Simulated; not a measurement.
# Bands by layer and vacuum level of bilayer T-TiBr2, part 3 of 3

How far below the vacuum do the levels of bilayer T-TiBr2 lie, and where along the normal do they sit?

DFT, r2SCAN, plane-wave PAW, default files, scalar-relativistic (the session's first sound run).

So far, work function, upper face (eV): step 3 (relaxation) 3.96.

## (4) Bands by layer (continued)

Shapes are the site's partial DOS without matrix elements, which overweights lines from ligand s bands. The intensity by emission energy less the core level's binding energy, zero at the Fermi level; read off at these points; values in % of the unpolarised maximum:

```csv
emission energy less the core level's binding energy (eV),Br K-beta valence,"Br K-beta valence, E along x","Br K-beta valence, E along y","Br K-beta valence, E along z",Br L3-N1,Ti L-alpha
-19.0,1.49,1.48,1.48,1.51,32.2,0.712
-18.0,1.78,1.77,1.77,1.81,78.0,2.79
-17.0,2.08,2.07,2.07,2.12,92.8,4.61
-16.0,2.39,2.38,2.38,2.42,42.1,1.28
-15.0,2.83,2.82,2.82,2.86,17.6,0.480
-14.0,3.48,3.47,3.47,3.50,9.16,0.308
-13.0,4.43,4.42,4.42,4.45,5.57,0.267
-12.0,5.85,5.84,5.84,5.86,3.75,0.280
-11.0,8.11,8.11,8.11,8.11,2.72,0.338
-10.0,12.0,12.0,12.0,11.9,2.12,0.464
-9.0,19.4,19.5,19.5,19.2,1.80,0.761
-8.0,34.5,34.7,34.7,33.9,1.91,1.99
-7.0,61.1,61.0,61.0,61.3,2.98,9.47
-6.0,88.6,86.0,86.0,93.7,3.28,18.4
-5.2,99.8,96.5,96.5,106,2.82,33.1
-5.1,100.0,96.8,96.8,106,2.76,34.6
-5.0,99.7,96.9,96.9,105,2.70,35.5
-4.0,77.6,78.9,78.9,75.0,1.62,15.5
-3.0,44.2,46.1,46.1,40.3,0.896,3.66
-2.0,24.6,25.6,25.6,22.7,0.667,10.8
-1.0,15.9,16.3,16.3,14.9,0.591,82.4
0.0,10.9,11.2,11.2,10.4,0.465,64.3
1.0,7.42,7.53,7.53,7.12,0.379,4.14
```

The spectra weight each projected shell by its atomic cross section (Dirac–Hartree–Slater) and angular factor, for linear light with the analyser at 54.7° from the polarisation. Broadening, on top of any smearing of the DOS itself: a Gaussian of 0.2 eV and a Lorentzian of 0.2 eV plus 0.05 times the binding energy (full widths), Fermi edge at 300 K. Each atom is damped by exp[−depth/(λ cos θ)], θ = 75° from the normal, λ from the universal curve. Curves are cut 10 eV under the photon energy, above any shell that the free atom's threshold puts out of reach, or at the lower edge of the window: 11.2 eV at 21.2 eV, 19.9 eV at 40.8 eV, 19.9 eV at 150 eV, 19.9 eV at 1486.7 eV and 19.9 eV at 8047.8 eV. A star in tables and legends marks shells that hold the states left over by the projection (0.7 % of the filled ones), a stand-in for orbitals that the files don't project on. Dipole terms alone, which is rough above 3 keV; no background, satellites or final-state effects.

Share of each shell in the spectrum's area (%), by photon energy:

```csv
shell,21.2 eV,40.8 eV,150 eV,1486.7 eV,8047.8 eV
Br 4s,0.0,4.6,22.1,32.2,57.1
Br 4p,85.3,44.1,36.2,65.2,41.9
Ti 3d,14.6,51.0,41.0,1.7,0.1
```

Regions along c: top from 14.8 to 21.2 Å, middle from 11.2 to 13.6 Å. The middle region lies between layers and holds no atom.

States with weight above 0.08 nearest the zero at Γ of the zone, within the window kept, -7.3 to 2.4 eV (levels that the program groups as degenerate share a row):

```csv
E (eV),"weight, total","weight, top","weight, middle",spin
-0.86,2.00,0.00,0.01,up
-0.86,2.00,1.86,0.01,down
-0.44,1.00,0.00,0.04,up
-0.44,1.00,0.82,0.04,down
1.27,1.00,0.01,0.05,down
1.27,1.00,0.81,0.05,up
1.78,2.00,0.13,0.09,up
1.78,2.00,1.58,0.09,down
1.81,2.00,0.12,0.01,down
1.81,2.00,1.69,0.01,up
```

The largest force component on a free atom is 0.027 eV/Å, so the atoms are at rest for these settings too. The work function differs by 0.08 eV from that of the relaxation's coarser mesh, a measure of the mesh error. At the Fermi level the DOS is 3.63 states/eV a cell, and on the broadened curves Ti 3d holds 92 % of the total there.

## (5) With PBEsol

This step: DFT, PBEsol, plane-wave PAW, default files, scalar-relativistic.

The run is repeated with PBEsol on the same cell, to see how much the levels hang on the functional.

Input file input.yaml:

```yaml
crystal:
  lattice:
    - [3.6289999998, 0.0, 0.0]
    - [-1.8144999999, 3.1428061902, 0.0]
    - [0.0, 0.0, 24.738]
  atoms:
    - { symbol: Br, position: [0.3333333333, 0.6666666667, 0.6979922461] }
    - { symbol: Ti, position: [0.0, 0.0, 0.6319997332], spin: -0.6 }
    - { symbol: Br, position: [0.6666666667, 0.3333333333, 0.5661785716] }
    - { symbol: Br, position: [0.3333333333, 0.6666666667, 0.4338202988] }
    - { symbol: Ti, position: [0.0, 0.0, 0.3680003989], spin: 0.6 }
    - { symbol: Br, position: [0.6666666667, 0.3333333333, 0.3020087513] }
magnetization:
  spin_polarized: true
kpoints:
  mp_grid: { grid: [12, 12, 1] }
scf:
  occupations: { method: fermi_dirac, width: 0.02 }
  n_extra_bands: 8
hamiltonian:
  xc: pbesol
  pseudopotentials: { kind: paw }
output:
  forces: true
  write_potential: true
  volumetric_format: []
  eigenstates:
    kpoints:
      - [0.33333333, 0.33333333, 0.0]
      - [0.31666667, 0.31666667, 0.0]
      - [0.3, 0.3, 0.0]
      - [0.28333333, 0.28333333, 0.0]
      - [0.26666667, 0.26666667, 0.0]
      - [0.25, 0.25, 0.0]
      # [... 40 more points ...]
      - [0.36666667, 0.26666667, 0.0]
      - [0.35, 0.3, 0.0]
    e_range: [-8.0, 6.0]
    unfold:
      supercell_matrix: [[1, 0, 0], [0, 1, 0], [0, 0, 1]]
      layers:
        axis: 3
        edges: [0.141483, 0.401589, 0.450794, 0.549206, 0.598411, 0.858517]
```

The run is started by

```bash
$ dft run input.yaml --threads 4 --pin off --max-ram 8192MiB --backend cpu --events-out ev --progress --plain --runs-dir out
```

Numbers of over 12 decimals in the logs are rounded to 6 here.

Output:

```text
[...]
Crystal: 6 atoms, lattice volume = 282.143 Å³
Basis set: ecut = 420 eV, 5459 PW (Γ), exchange–correlation on 50×50×360 points (8 copies of the dense FFT grid, shifted against one another)
Bands: 34, of which v1, the nominal top of the filled ones, is band 26 counted from 1 (25 counted from 0)
Symmetry: 6 space group operations
[...]
k-points: 19 of 144 (time reversal used)
[...]
Starting moments: Σ|m| = 1.2 μB on 2 of 6 sites
[...]
SCF iter  18: F=-15900.065882 eV  HF=-15900.065882 eV  |F-HF|=7.03e-9  |Δ(HF+E_count)|=   1.10e-9  Δρ=3.66e-7 (↑3.66e-7 ↓3.60e-7)  dr2=7.20e-9  dr2_m=1.29e-10  M=-0.000 μB ∫|m|=2.956 μB  ethr=5.79e-11  ⟨swp⟩=12.6  Hψ=7949  notcnv=0
SCF 1 converged in 18 iterations: F = -15900.065882 eV  dr2 = 7.20e-9
[...]
SCF converged after 18 iterations
Magnetization: -0.0000 μB (26.0000 up, 26.0000 down)
Absolute magnetization: 2.9572 μB (∫|ρ↑−ρ↓|, with the PAW one-centre terms)
[...]
Per-site moments (μB) at R_I (Å): [(-0.00856069, 1.095652), (-1.086954, 1.094579), (-0.00871031, 1.094579), (0.00870996, 1.094571), (1.086921, 1.094571), (0.00856071, 1.095647)]
Free energy (F): -15900.065882 eV
[...]
Internal energy: -15900.058218 eV  (E = F + TS)
E sigma→0 (E₀):  -15900.062050 eV
Entropy (-TS):   -0.007665 eV (-1.277 meV/atom)
Fermi energy:    2.439776 eV
[...]
--- Forces (eV/Å), atoms counted from 1 ---
  atom   1  Br    -0.00000000     0.00000000    -0.27715454
  atom   2  Ti     0.00000000     0.00000000     0.02257170
  atom   3  Br     0.00000000    -0.00000000     0.28384494
  atom   4  Br    -0.00000000     0.00000000    -0.28364784
  atom   5  Ti    -0.00000000    -0.00000000    -0.02261359
  atom   6  Br     0.00000000     0.00000000     0.27699974
  max |Σ_I F_I| component: 4.04e-7 eV/Å
--- Band table (eV; the first three rows and the last of 38) ---
  k-point 0 ↑: bands = [... 22 lower, -0.7830, -0.7830, 1.8591, 1.8685, 1.8685, 2.8947, 3.0612, 3.0612, ... 4 higher]
  k-point 1 ↑: bands = [... 22 lower, -0.9401, -0.8742, 1.8106, 1.9626, 1.9797, 2.9067, 3.0775, 3.1566, ... 4 higher]
  k-point 2 ↑: bands = [... 22 lower, -1.1898, -1.0963, 1.6581, 2.1771, 2.1978, 2.7538, 3.2120, 3.3837, ... 4 higher]
  k-point 18 ↓: bands = [... 22 lower, -2.4203, -2.4186, 2.4091, 2.4137, 2.4708, 3.5305, 3.5446, 3.6399, ... 4 higher]
```

Run time: 33 s. Hardware: 4 threads of Arm Neoverse V2, shared host; peak memory 0.85 GiB; 2.1 min of CPU time.

Numbers from this step:

```yaml
free_energy: -15900.0659 eV
energy_at_zero_smearing: -15900.0620 eV
smearing_term_ts: 0.007665 eV
fermi_energy: 2.440 eV
absolute_magnetization: 2.957 μB
site_moments: -0.008561, -1.087, -0.008710, 0.008710, 1.087, 0.008561 μB
work_function_upper_face: 3.701 eV
work_function_lower_face: 3.701 eV
```

A(k,E), total, spin up over k along the path and E. Zero: Fermi level.

Values in eV⁻¹, 12 rows by 16 columns, each cell a mean:
```
4.6 3.7 3.5 4.0 3.9 3.5 3.6 3.6 3.6 4.5 4.7 4.1 3.7 3.9 4.4 4.7
2.2 3.4 3.7 3.6 3.7 4.0 3.7 3.9 3.8 2.4 1.7 2.1 2.2 2.2 2.5 2.0
2.8 2.3 2.1 2.1 2.5 2.4 2.2 2.3 2.7 2.9 2.5 1.7 1.4 1.6 1.8 2.8
0.3 0.4 0.7 1.1 1.3 1.5 1.8 1.6 1.3 1.2 1.2 1.0 0.9 1.1 0.9 0.3
0.1 0.1 0.2 0.2 0.2 0.3 0.3 0.3 0.2 0.2 0.3 0.5 0.7 0.3 0.2 0.1
0.1 0.1 0.1 0.2 0.2 0.4 0.7 0.5 0.3 0.2 0.2 0.2 0.2 0.2 0.1 0.1
0.2 0.2 0.3 0.5 1.6 3.4 4.2 4.0 2.4 1.3 0.6 0.4 0.4 0.3 0.2 0.2
0.6 0.8 2.1 4.5 5.5 5.4 5.0 5.0 5.7 5.0 4.6 3.7 3.3 2.2 0.8 0.6
5.3 6.2 5.7 3.8 3.3 2.5 1.9 2.2 2.8 3.1 3.0 4.3 5.2 6.3 6.8 5.3
5.0 3.8 3.4 3.7 1.8 0.6 0.4 0.5 1.1 3.0 3.3 2.0 1.2 1.3 2.8 4.9
3.1 3.2 2.7 1.8 1.8 1.8 1.6 1.7 1.9 1.8 2.7 3.2 2.8 3.0 3.3 3.1
0.3 0.3 0.3 0.2 0.2 0.5 0.7 0.6 0.3 0.2 0.3 0.8 1.5 1.2 0.6 0.3
```
Columns: k along the path (Å⁻¹) from 0 to 2.73; rows upwards: E (eV) from -7.7 to 1.77.

Peaks of A(k,E) at the labelled points: for each region the eleven nearest the zero at most, each over 6 % of that point's highest, and the highest may be left out; weight and spread sum the levels within three half widths or 0.3 eV, so near peaks share levels. Peaks of the spectral function, the first 40 of 71 rows:

```csv
point,weight on,E (eV),A (1/eV),weight near the peak,rms spread of levels (eV)
K,total,-6.12,18.68,12,0.114
K,total,-5.02,14.33,12,0.215
K,total,0,12.66,6,0.028
K,total,1.14,13.98,10,0.143
K,total,1.38,12.35,10,0.143
K,top,-6.08,5.365,3.451,0.116
K,top,-5.02,4.633,3.712,0.212
K,top,0,5.774,2.74,0.028
K,top,1.14,6.302,4.492,0.143
K,top,1.38,5.52,4.492,0.143
K,middle,-6.16,1.78,1.07,0.102
K,middle,-4.98,2.436,1.642,0.134
K,middle,-0.02,0.277,0.124,0.013
K,middle,1.12,0.412,0.323,0.157
K,middle,1.4,0.443,0.323,0.157
Γ,total,-6.98,4.752,2,0
Γ,total,-6.5,4.802,2,0
Γ,total,-4.84,5.956,6,0.219
Γ,total,-4.24,16.46,10,0.097
Γ,total,-3.24,17.03,8,0.025
Γ,total,-0.58,13.12,6,0.004
Γ,total,0.6,11.48,6,0.078
Γ,total,1.16,10.04,4,0
Γ,total,1.68,9.481,4,0
Γ,top,-6.98,1.492,0.615,0
Γ,top,-6.5,1.808,0.77,0
Γ,top,-4.84,1.936,1.923,0.22
Γ,top,-4.26,5,3.047,0.096
Γ,top,-3.24,4.659,2.176,0.025
Γ,top,-0.58,5.814,2.668,0.004
Γ,top,0.6,5.116,2.648,0.077
Γ,top,1.16,4.24,1.68,0
Γ,top,1.68,4.042,1.707,0
Γ,middle,-6.98,1.103,0.49,0
Γ,middle,-6.5,0.677,0.267,0
Γ,middle,-4.86,1.001,0.405,0
Γ,middle,-4.2,1.679,0.939,0.097
Γ,middle,-3.24,1.443,0.674,0.025
Γ,middle,-0.58,0.254,0.11,0.004
Γ,middle,0.46,0.266,0.119,0.059
```

The planar mean, electrostatic potential oscillates, so the rows of the table below give means over windows of 1 Å about each position, cut where the curve ends. Its maxima inside the range that stand out by 2 % of the span (Å: eV): 8.2: -4.82, 9.9: -4.78, 12.4: 3.24, 14.8: -4.78, 16.5: -4.82. Its minima: 7.6: -11.9, 9.1: -8.78, 10.7: -12.0, 14.0: -12.0, 15.7: -8.78, 17.2: -11.9.

From the Fermi level. The planar mean, electrostatic potential by z; means over each step:

```csv
z (Å),"planar mean, electrostatic potential (eV)"
0,3.70
1,3.70
2,3.70
3,3.70
4,3.70
5,3.67
6,3.03
7,-5.94
8,-7.96
9,-7.90
10,-6.99
11,-8.40
12,2.32
13,0.650
14,-10.1
15,-6.56
16,-7.13
17,-9.57
18,-2.41
19,3.41
20,3.69
21,3.70
22,3.70
23,3.70
24,3.70
```

Levels are drawn here with a half width of 0.15 eV, so heights of A(k,E) don't compare between steps with other widths.

Side by side:

```csv
quantity,this run,base run,difference
"work function, upper face (eV)",3.701,3.8842,-0.183
"work function, lower face (eV)",3.701,3.8842,-0.183
```

The two runs differ clearly in the work function, upper face: 3.70 eV against 3.88 eV.

The cell carries a net spin moment of 0.00 μB and an absolute one of 2.96 μB, so the moments cancel.

## (6) Summary of results

```yaml
work_function: 3.88 eV
```

What this shows: The Fermi level of bilayer T-TiBr2 lies 3.88 eV below the vacuum. At 21.2 eV the valence spectrum has its highest listed peaks within 10.8 eV at 4.8 eV (Br 4p) and 6.3 eV (Br 4p). At 1486.7 eV the valence spectrum has its highest listed peaks within 13 eV at 4.8 eV (Br 4p) and 6.3 eV (Br 4p). The shell named is the one with most of the intensity, cross sections included, not always the one with most states there. In the main run, from 1486.7 eV towards hard X-rays the Br 4s share grows by 25 points, as its cross section falls more slowly with photon energy than those of the shells it gains on. With PBEsol, the work function moves from 3.88 to 3.70 eV. The state is magnetic, reached from one typed start; no other magnetic start was tried. The in-plane lattice is the parent's, not this functional's own. Small or evenly spaced maxima in the DOS and spectra can be ripples of the k-mesh. r²SCAN tends to overstate moments in itinerant metals.

[Logs are printed without paths, hosts, clocks, repeated set-up lines and the standing remarks that a program may print on its own settings, such as how far it seeks lower states.]

[Hosts, paths, dates, database ids (printed as entryN), source tags and the programs' standing remarks are cut or masked in the printed files.]

[Maps of the electrostatic potential energy from the program leave out the sawtooth potential of an applied field or a dipole correction, so their vacuum need not be flat; work functions include it.]
